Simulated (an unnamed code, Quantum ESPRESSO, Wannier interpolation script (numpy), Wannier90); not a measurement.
# Spin Hall response of TaP, part 2 of 3

Wanted: a Wannier model of TaP with spin–orbit coupling and its spin Hall conductivity.

Quantum ESPRESSO and Wannier90; PBE, plane waves, spinors with spin–orbit coupling; Wannier interpolation.

So far. Step 2 (SCF on spinors): The run, held to time reversal, converged; its Fermi energy lies at 15.75 eV on this program's zero.

### 7. Check of the interpolation

Level of this step: PBE plane-wave DFT on spinors with spin-orbit coupling, PseudoDojo norm-conserving fully relativistic potentials; Wannier interpolation (Wannier90).

Before any sum the model is held against the path.

Input file w.win:

```
(the same file with)
geninterp = true
```

On the command line:

```bash
$ OMP_NUM_THREADS=1 postw90.x w > geninterp.out
```

Output:

```text
[excerpt: banners, tables of k-points and intermediate centres left out]
                                    SYSTEM
                                    ------
                              Lattice Vectors (Ang)
                    a_1     3.320302   0.000000   0.000000
                    a_2    -1.660151   2.875466   0.000000
                    a_3     0.000000   0.000000   3.312011
                   Unit Cell Volume:      31.62115  (Ang^3)
                        Reciprocal-Space Vectors (Ang^-1)
                    b_1     1.892353   1.092551  -0.000000
                    b_2     0.000000   2.185102   0.000000
                    b_3     0.000000  -0.000000   1.897091
 *----------------------------------------------------------------------------*
 |   Site       Fractional Coordinate          Cartesian Coordinate (Ang)     |
 +----------------------------------------------------------------------------+
 | ta   1   0.66667   0.33333   0.00000   |    1.66015   0.95849   0.00000    |
 | p    1   0.00000   0.00000   0.50000   |    0.00000   0.00000   1.65601    |
 *----------------------------------------------------------------------------*
 *-------------------------------- POSTW90 -----------------------------------*
 |  Number of Wannier Functions               :                26             |
 |  Number of electrons per state             :                 1             |
 |  Scissor shift applied to conduction bands :             0.000             |
 |  Number of valence bands                   :       not defined             |
 |  Fermi energy (eV)                         :             0.000             |
 |  Output verbosity (1=low, 5=high)          :                 1             |
 |  Timing Level (1=low, 5=high)              :                 1             |
[... cut ...]
 *----------------------------------------------------------------------------*
 *----------------------------------------------------------------------------*
 *------------------------Generic Band Interpolation--------------------------*
 |  Compute Properties at given k-points      :                 T             |
 |  Calculate band gradients                  :                 F             |
 |  Write data into a single file             :                 T             |
 *----------------------------------------------------------------------------*
 *---------------------------------- K-MESH ----------------------------------*
 +----------------------------------------------------------------------------+
 |                    Distance to Nearest-Neighbour Shells                    |
 |                    ------------------------------------                    |
 |          Shell             Distance (Ang^-1)          Multiplicity         |
 |          -----             -----------------          ------------         |
 +----------------------------------------------------------------------------+
 | The b-vectors are chosen automatically                                     |
 | The following shells are used:                       1,  2                 |
 +----------------------------------------------------------------------------+
 |                        Shell   # Nearest-Neighbours                        |
 |                        -----   --------------------                        |
 |                          1               6                                 |
 |                          2               2                                 |
 +----------------------------------------------------------------------------+
 | Completeness relation is fully satisfied [Eq. (B1), PRB 56, 12847 (1997)]  |
 +----------------------------------------------------------------------------+
 |                  b_k Vectors (Ang^-1) and Weights (Ang^2)                  |
 |                  ----------------------------------------                  |
 |            No.         b_k(x)      b_k(y)      b_k(z)        w_b           |
 |            ---        --------------------------------     --------        |
 +----------------------------------------------------------------------------+
 |                           b_k Directions (Ang^-1)                          |
 |                           -----------------------                          |
 |            No.           x           y           z                         |
 |            ---        --------------------------------                     |
 +----------------------------------------------------------------------------+
 Reading restart information from file w.chk :
 written on   at 20:47:54 ... done
 *---------------------------------------------------------------------------*
 |                      Generic Band Interpolation routines                  |
 *---------------------------------------------------------------------------*
 |                                All done.                                  |
 *---------------------------------------------------------------------------*
 *===========================================================================*
 *===========================================================================*
 All done: postw90 exiting
```

Wannier model against the run's bands. Electronic bands along the path, in eV, zero at the Fermi level; # counts the bands kept:

```csv
point,#5,#6,#7,#8,#9,#10,#11,#12
Γ,-2.30,-2.30,-0.73,-0.73,2.00,2.00,2.28,2.28
halfway,-2.27,-2.27,-1.65,-1.65,1.65,1.65,2.22,2.22
M,-2.71,-2.71,-0.97,-0.97,1.24,1.24,3.67,3.67
halfway,-3.10,-3.04,-0.28,-0.17,0.39,0.52,2.50,2.53
K,-3.05,-2.95,-0.23,-0.02,0.99,1.41,1.82,1.84
halfway,-2.47,-2.43,-1.46,-1.41,1.20,1.31,2.01,2.23
Γ,-2.30,-2.30,-0.73,-0.73,2.00,2.00,2.28,2.28
halfway,-1.90,-1.90,0.09,0.14,0.14,0.45,0.67,0.67
A,-1.60,-1.60,-0.53,-0.53,-0.14,-0.14,2.86,2.86
halfway,-2.76,-2.76,-1.40,-1.40,1.02,1.03,3.40,3.40
L,-3.53,-3.53,-0.66,-0.66,3.51,3.51,3.85,3.85
```

The same for DFT:

| point | #5 | #6 | #7 | #8 | #9 | #10 | #11 | #12 |
| --- | --- | --- | --- | --- | --- | --- | --- | --- |
| Γ | -2.30 | -2.30 | -0.73 | -0.73 | 2.00 | 2.00 | 2.28 | 2.28 |
| M | -2.68 | -2.68 | -0.94 | -0.94 | 1.23 | 1.23 | 3.53 | 3.53 |
| K | -3.04 | -2.94 | -0.26 | -0.04 | 0.98 | 1.37 | 1.85 | 1.86 |
| Γ | -2.30 | -2.30 | -0.73 | -0.73 | 2.00 | 2.00 | 2.28 | 2.28 |
| A | -1.60 | -1.60 | -0.53 | -0.53 | -0.14 | -0.14 | 2.86 | 2.86 |
| L | -3.51 | -3.51 | -0.74 | -0.74 | 3.40 | 3.40 | 3.79 | 3.79 |

Read from the output:

* miss along the path near the Fermi energy, r.m.s.: 0.0194 eV
* miss along the path near the Fermi energy, largest: 0.0843 eV

### 8. Berry-phase sums

Now the model is summed over the zone. Several meshes show the convergence; the finer ones use the symmetry of the state to skip equivalent points.

A script takes Wannier90's subspace and gauge as they are, with no iterations of its own, and reads the exact spin matrices. Pairs of states closer than 0.02 eV are damped in the spin and orbital sums (the key broadening serves the optics alone). Meshes are rounded to multiples of the Wannier mesh, and the results are averaged over the point group, which imposes its zeros and equalities. 

Input file berry.in:

```
seed = w
model = wannier90
reduce_mesh = true
fermi_energy = 15.75133
temperature = 100
threads = 2
electrons = 10
meshes = 30 30 24  60 60 48  90 90 72
outer_window = 2.0 47.9
frozen_window = 2.0 18.75
broadening = 0.2
plane = -0.5 -0.5 -0.0  1 0 0  0 1 0
plane_points = 61
node_window = 0.2
node_mesh = 14
```

On the command line:

```bash
$ python berry.py berry.in
```

Output:

```text
Wannier interpolation of Berry-phase quantities

 bands 54, functions 26, k-points 100 (5 5 4), neighbours 8
 states in the outer window: 50 to 52; frozen: 10 to 14
 subspace: Omega_I = 25.7060 A^2 [...]; least singular value of the projections 8.40e-02; [...]; share on the trial orbitals 0.9566
 total spread 45.3301 A^2
   n      centre (A)                     spread (A^2)
   1    1.6601    0.9585    0.0000     2.6040
   2    1.6601    0.9585    0.0000     2.6040
   3    1.6602    0.9585    0.0000     2.7406
   4    1.6602    0.9585    0.0000     2.7406
   5    1.6602    1.0392    0.0000     2.7236
   6    1.6602    1.0392    0.0000     2.7236
[...]
sums are averaged over 24 operations of the point group (12 with time reversal)
 Fermi level of the model for 10 electrons at 100 K: 15.6354 eV (-116 meV from the typed one)
 model ready after 6 s

 anomalous Hall conductivity at the Fermi level (S/cm)
   mesh            T = 0: yz          zx          xy    |  T: yz          zx          xy       seconds   points summed
   30   30   24          0.0         0.0         0.0  |         0.0         0.0         0.0      13.6     21600
   60   60   48          0.0         0.0         0.0  |         0.0         0.0         0.0       8.6     13300
   90   90   72          0.0         0.0         0.0  |         0.0         0.0         0.0      23.8     37000
 mesh 30 30 24: spin Hall z:xy x:yz y:zx    -152.1    -325.8    -283.1; orbital    2521.4    2015.2    2271.2; Nernst   0.000   0.000   0.000
 mesh 60 60 48: spin Hall z:xy x:yz y:zx    -160.2    -333.2    -350.8; orbital    2507.3    2017.8    2281.5; Nernst   0.000   0.000   0.000
 mesh 90 90 72: spin Hall z:xy x:yz y:zx    -176.7    -321.7    -321.5; orbital    2506.2    2013.2    2268.5; Nernst   0.000   0.000   0.000
 largest part removed by the averaging on the shifted mesh 30 30 24 (noise of model and mesh): ahc 7, shc 15, ohc 7

 at the Fermi level, T = 100 K: states below 10.000, density of states 0.347 /eV a cell
[...]
plasma energies xx yy zz (eV):    1.525    1.525    2.334
[...]
spin Hall conductivity ((hbar/e) S/cm); rows current, columns field
   x         0.0        0.0        0.0
             0.0        0.0     -321.7
             0.0      321.5        0.0
   y         0.0        0.0      321.7
             0.0        0.0        0.0
          -321.5        0.0        0.0
   z         0.0     -176.7        0.0
           176.7        0.0        0.0
             0.0        0.0        0.0
 orbital (atom-centred) Hall conductivity ((hbar/e) S/cm); rows current, columns field
   x         0.0        0.0        0.0
             0.0        0.0     2013.2
             0.0    -2268.5        0.0
   y         0.0        0.0    -2013.2
             0.0        0.0        0.0
          2268.5        0.0        0.0
   z         0.0     2506.2        0.0
         -2506.2        0.0        0.0
             0.0        0.0        0.0
[...]
curvature map on 61 x 61 points: largest |Omega| x y z (A^2)        0.0        0.0        6.9

 touching points of neighbouring bands within 0.2 eV: 3 found (1 s; the search isn't exhaustive)
    k (fractional)              lower band  E-EF (eV)  Chern number
   0.0006  -0.0009   0.4995       11      -0.019 line or unresolved
   0.0001  -0.0001  -0.3207       10      -0.010 line or unresolved
  -0.0002   0.0002   0.3276       10      -0.028 line or unresolved

 done after 56 s
```

It took 56 s on 2 threads; peak memory 0.28 GiB; 1.8 min of CPU time.

Counting electrons on the dense mesh moves the Fermi energy by -116 meV from the typed one; the mesh and smearing of the self-consistent run and the miss of the model all enter. All sums of the script use the moved value.

The model follows the run's bands within 1.5 eV of the Fermi energy to 19 meV r.m.s. and 84 meV at worst, inside the 50 and 400 meV that were set as limits.

On the meshes from coarse to fine the spin Hall component z:xy at 100 K reads -152, -160 and -177 (hbar/e) S/cm. The last step changes it by about 9 %.

T = 100 K, mesh [90, 90, 72]. Spin Hall conductivity against shift of the Fermi energy, zero at the neutral filling; values in (hbar/e) S/cm:

| shift of the Fermi energy (eV) | z:xy | x:yz | y:zx |
| --- | --- | --- | --- |
| -1.50 | -248 | -512 | -923 |
| -1.40 | -155 | -344 | -511 |
| -1.30 | -112 | -400 | -291 |
| -1.20 | -104 | -476 | -198 |
| -1.10 | -109 | -562 | -172 |
| -1.00 | -117 | -600 | -187 |
| -0.90 | -115 | -615 | -193 |
| -0.80 | -88.6 | -598 | -218 |
| -0.65 | -23.1 | -522 | -208 |
| -0.55 | 20.7 | -458 | -248 |
| -0.45 | -183 | -377 | -306 |
| -0.35 | -350 | -320 | -340 |
| -0.25 | -465 | -268 | -372 |
| -0.15 | -492 | -262 | -372 |
| -0.05 | -323 | -281 | -302 |
| 0.00 | -177 | -322 | -322 |
| 0.05 | -86.9 | -362 | -370 |
| 0.15 | 17.6 | -365 | -332 |
| 0.25 | 77.3 | -414 | -343 |
| 0.35 | 94.7 | -492 | -368 |
| 0.45 | 64.2 | -38 | -250 |
| 0.55 | 32.7 | 29.5 | -159 |
| 0.65 | 7.6 | 90.6 | -63.1 |
| 0.80 | 53.3 | 163 | 36.2 |
| 0.90 | 76 | 228 | 94.3 |
| 1.00 | 106 | 284 | 116 |
| 1.10 | 146 | 346 | 137 |
| 1.20 | 175 | 402 | 155 |
| 1.30 | 193 | 471 | 158 |
| 1.40 | 214 | 486 | 113 |
| 1.50 | 229 | 446 | 118 |

The orbital current is built from atom-centred L of all projected shells; its size, and at times its sign, hang on that choice and on the model.

T = 100 K, mesh [90, 90, 72]. Table of orbital Hall conductivity by shift of the Fermi energy, zero at the neutral filling; values in (hbar/e) S/cm:

```csv
shift of the Fermi energy (eV),z:xy,x:yz,y:zx
-1.50,398,1682,2000
-1.35,458,1733,2092
-1.20,693,1725,2082
-1.05,967,1756,2090
-0.95,1152,1794,2094
-0.80,1415,1840,2114
-0.65,1673,1859,2203
-0.50,1935,1919,2298
-0.35,2199,1948,2304
-0.20,2287,1958,2256
-0.05,2443,1979,2196
0.00,2506,2013,2268
0.05,2503,2047,2324
0.20,2452,2138,2410
0.35,2368,2391,2493
0.50,2240,2250,2575
0.65,2104,2356,2678
0.80,2002,2431,2778
0.95,1877,2467,2847
1.05,1798,2482,2892
1.20,1660,2484,2962
1.35,1484,2463,3054
1.50,1264,2442,3164
```

Sign(Ω) log10(1 + |Ω|/Å²), Ω along z of the filled states over k along [1.0, 0.0, 0.0] and k along [0.0, 1.0, 0.0].

Ten even steps from '_' (-0.641) to '@' (0.641), each cell a mean:
```
++==--::::........__..::--====++****##%%##====++**######**++
**++====--::..______..::--====++++**######%%@@%%%%##%%####**
##**++====--::..____..::--====++++**####%%@@++==++##@@%%%%##
%%##**++++==--::........::--==++++**##%%**@@##**##****@@**%%
%%%%##****++==--::......::--==++****##%%%%==%%++****++++%%++
%%@@@@%%####**++--::::..::--==++**##%%%%@@@@++%%##****%%@@--
%%@@@@@@%%%%##**++==::::::--==++**##%%%%@@@@@@****##@@@@++++
%%@@@@%%%%%%%%####**==------==++**##%%%%%%@@@@@@%%##%%####%%
########%%%%%%%%####**++==--==++**####%%%%%%%%##############
**********##########****++====++****##########**************
++++++++++++++++**++++++++++==++++++++******++++++++++++++++
================------========++==========--================
--------------::::::::::----==++++==----::::::::::----------
::::::::::::::........::::--==++**++==--::::........::::::::
..::::..::..______......::--==++******++--::::........____..
====____::----______....::--==++**######++==--::....______..
**__..----::..==____....::--==++**##%%####**==--::::..____..
==..====----==..++....::----==++**##%%%%%%##**++==----::....
..--__----::--::__--..::--====++**##%%%%%%%%##**++====--::..
::....__::==++==__..::::--====++++**##%%@@@@%%##**++++==--::
--::::..::....__..::::::--====++++**##%%@@@@@@%%##**++++==--
==--::::::--==++++::..::----==++++**##%%@@%%%%%%%%####**++==
```
Columns: k along [1.0, 0.0, 0.0] from -0.5 to 0.5; rows upwards: k along [0.0, 1.0, 0.0] from -0.5 to 0.5.

Touching points found near the Fermi energy:

```
      k1        k2       k3  lower band of the model  E - EF (eV)  Chern number (0: line or unresolved)
 6.00e-4  -9.00e-4   0.4995                       11       -0.019                                     0
 1.00e-4  -1.00e-4  -0.3207                       10        -0.01                                     0
-2.00e-4   2.00e-4   0.3276                       10       -0.028                                     0
```

(Part 2 of 3 ends here.)

[Logs and program files are shortened in this print: banners, set-up blocks, solver, clock and traceback lines can be left out without a mark of their own.]

[Logs are printed without paths, hosts, clocks, repeated set-up lines and the standing remarks that a program may print on its own settings, such as how far it seeks lower states.]

[Hosts, paths, dates, database ids (printed as entryN), source tags and the programs' standing remarks are cut or masked in the printed files.]

[Where a cell is said to come from a database of computed structures, the database is the Materials Project.]

[Lattice constants of own cells that a recipe calls measured were typed without a cited source.]

[This study's Quantum ESPRESSO runs used version 7.5.]
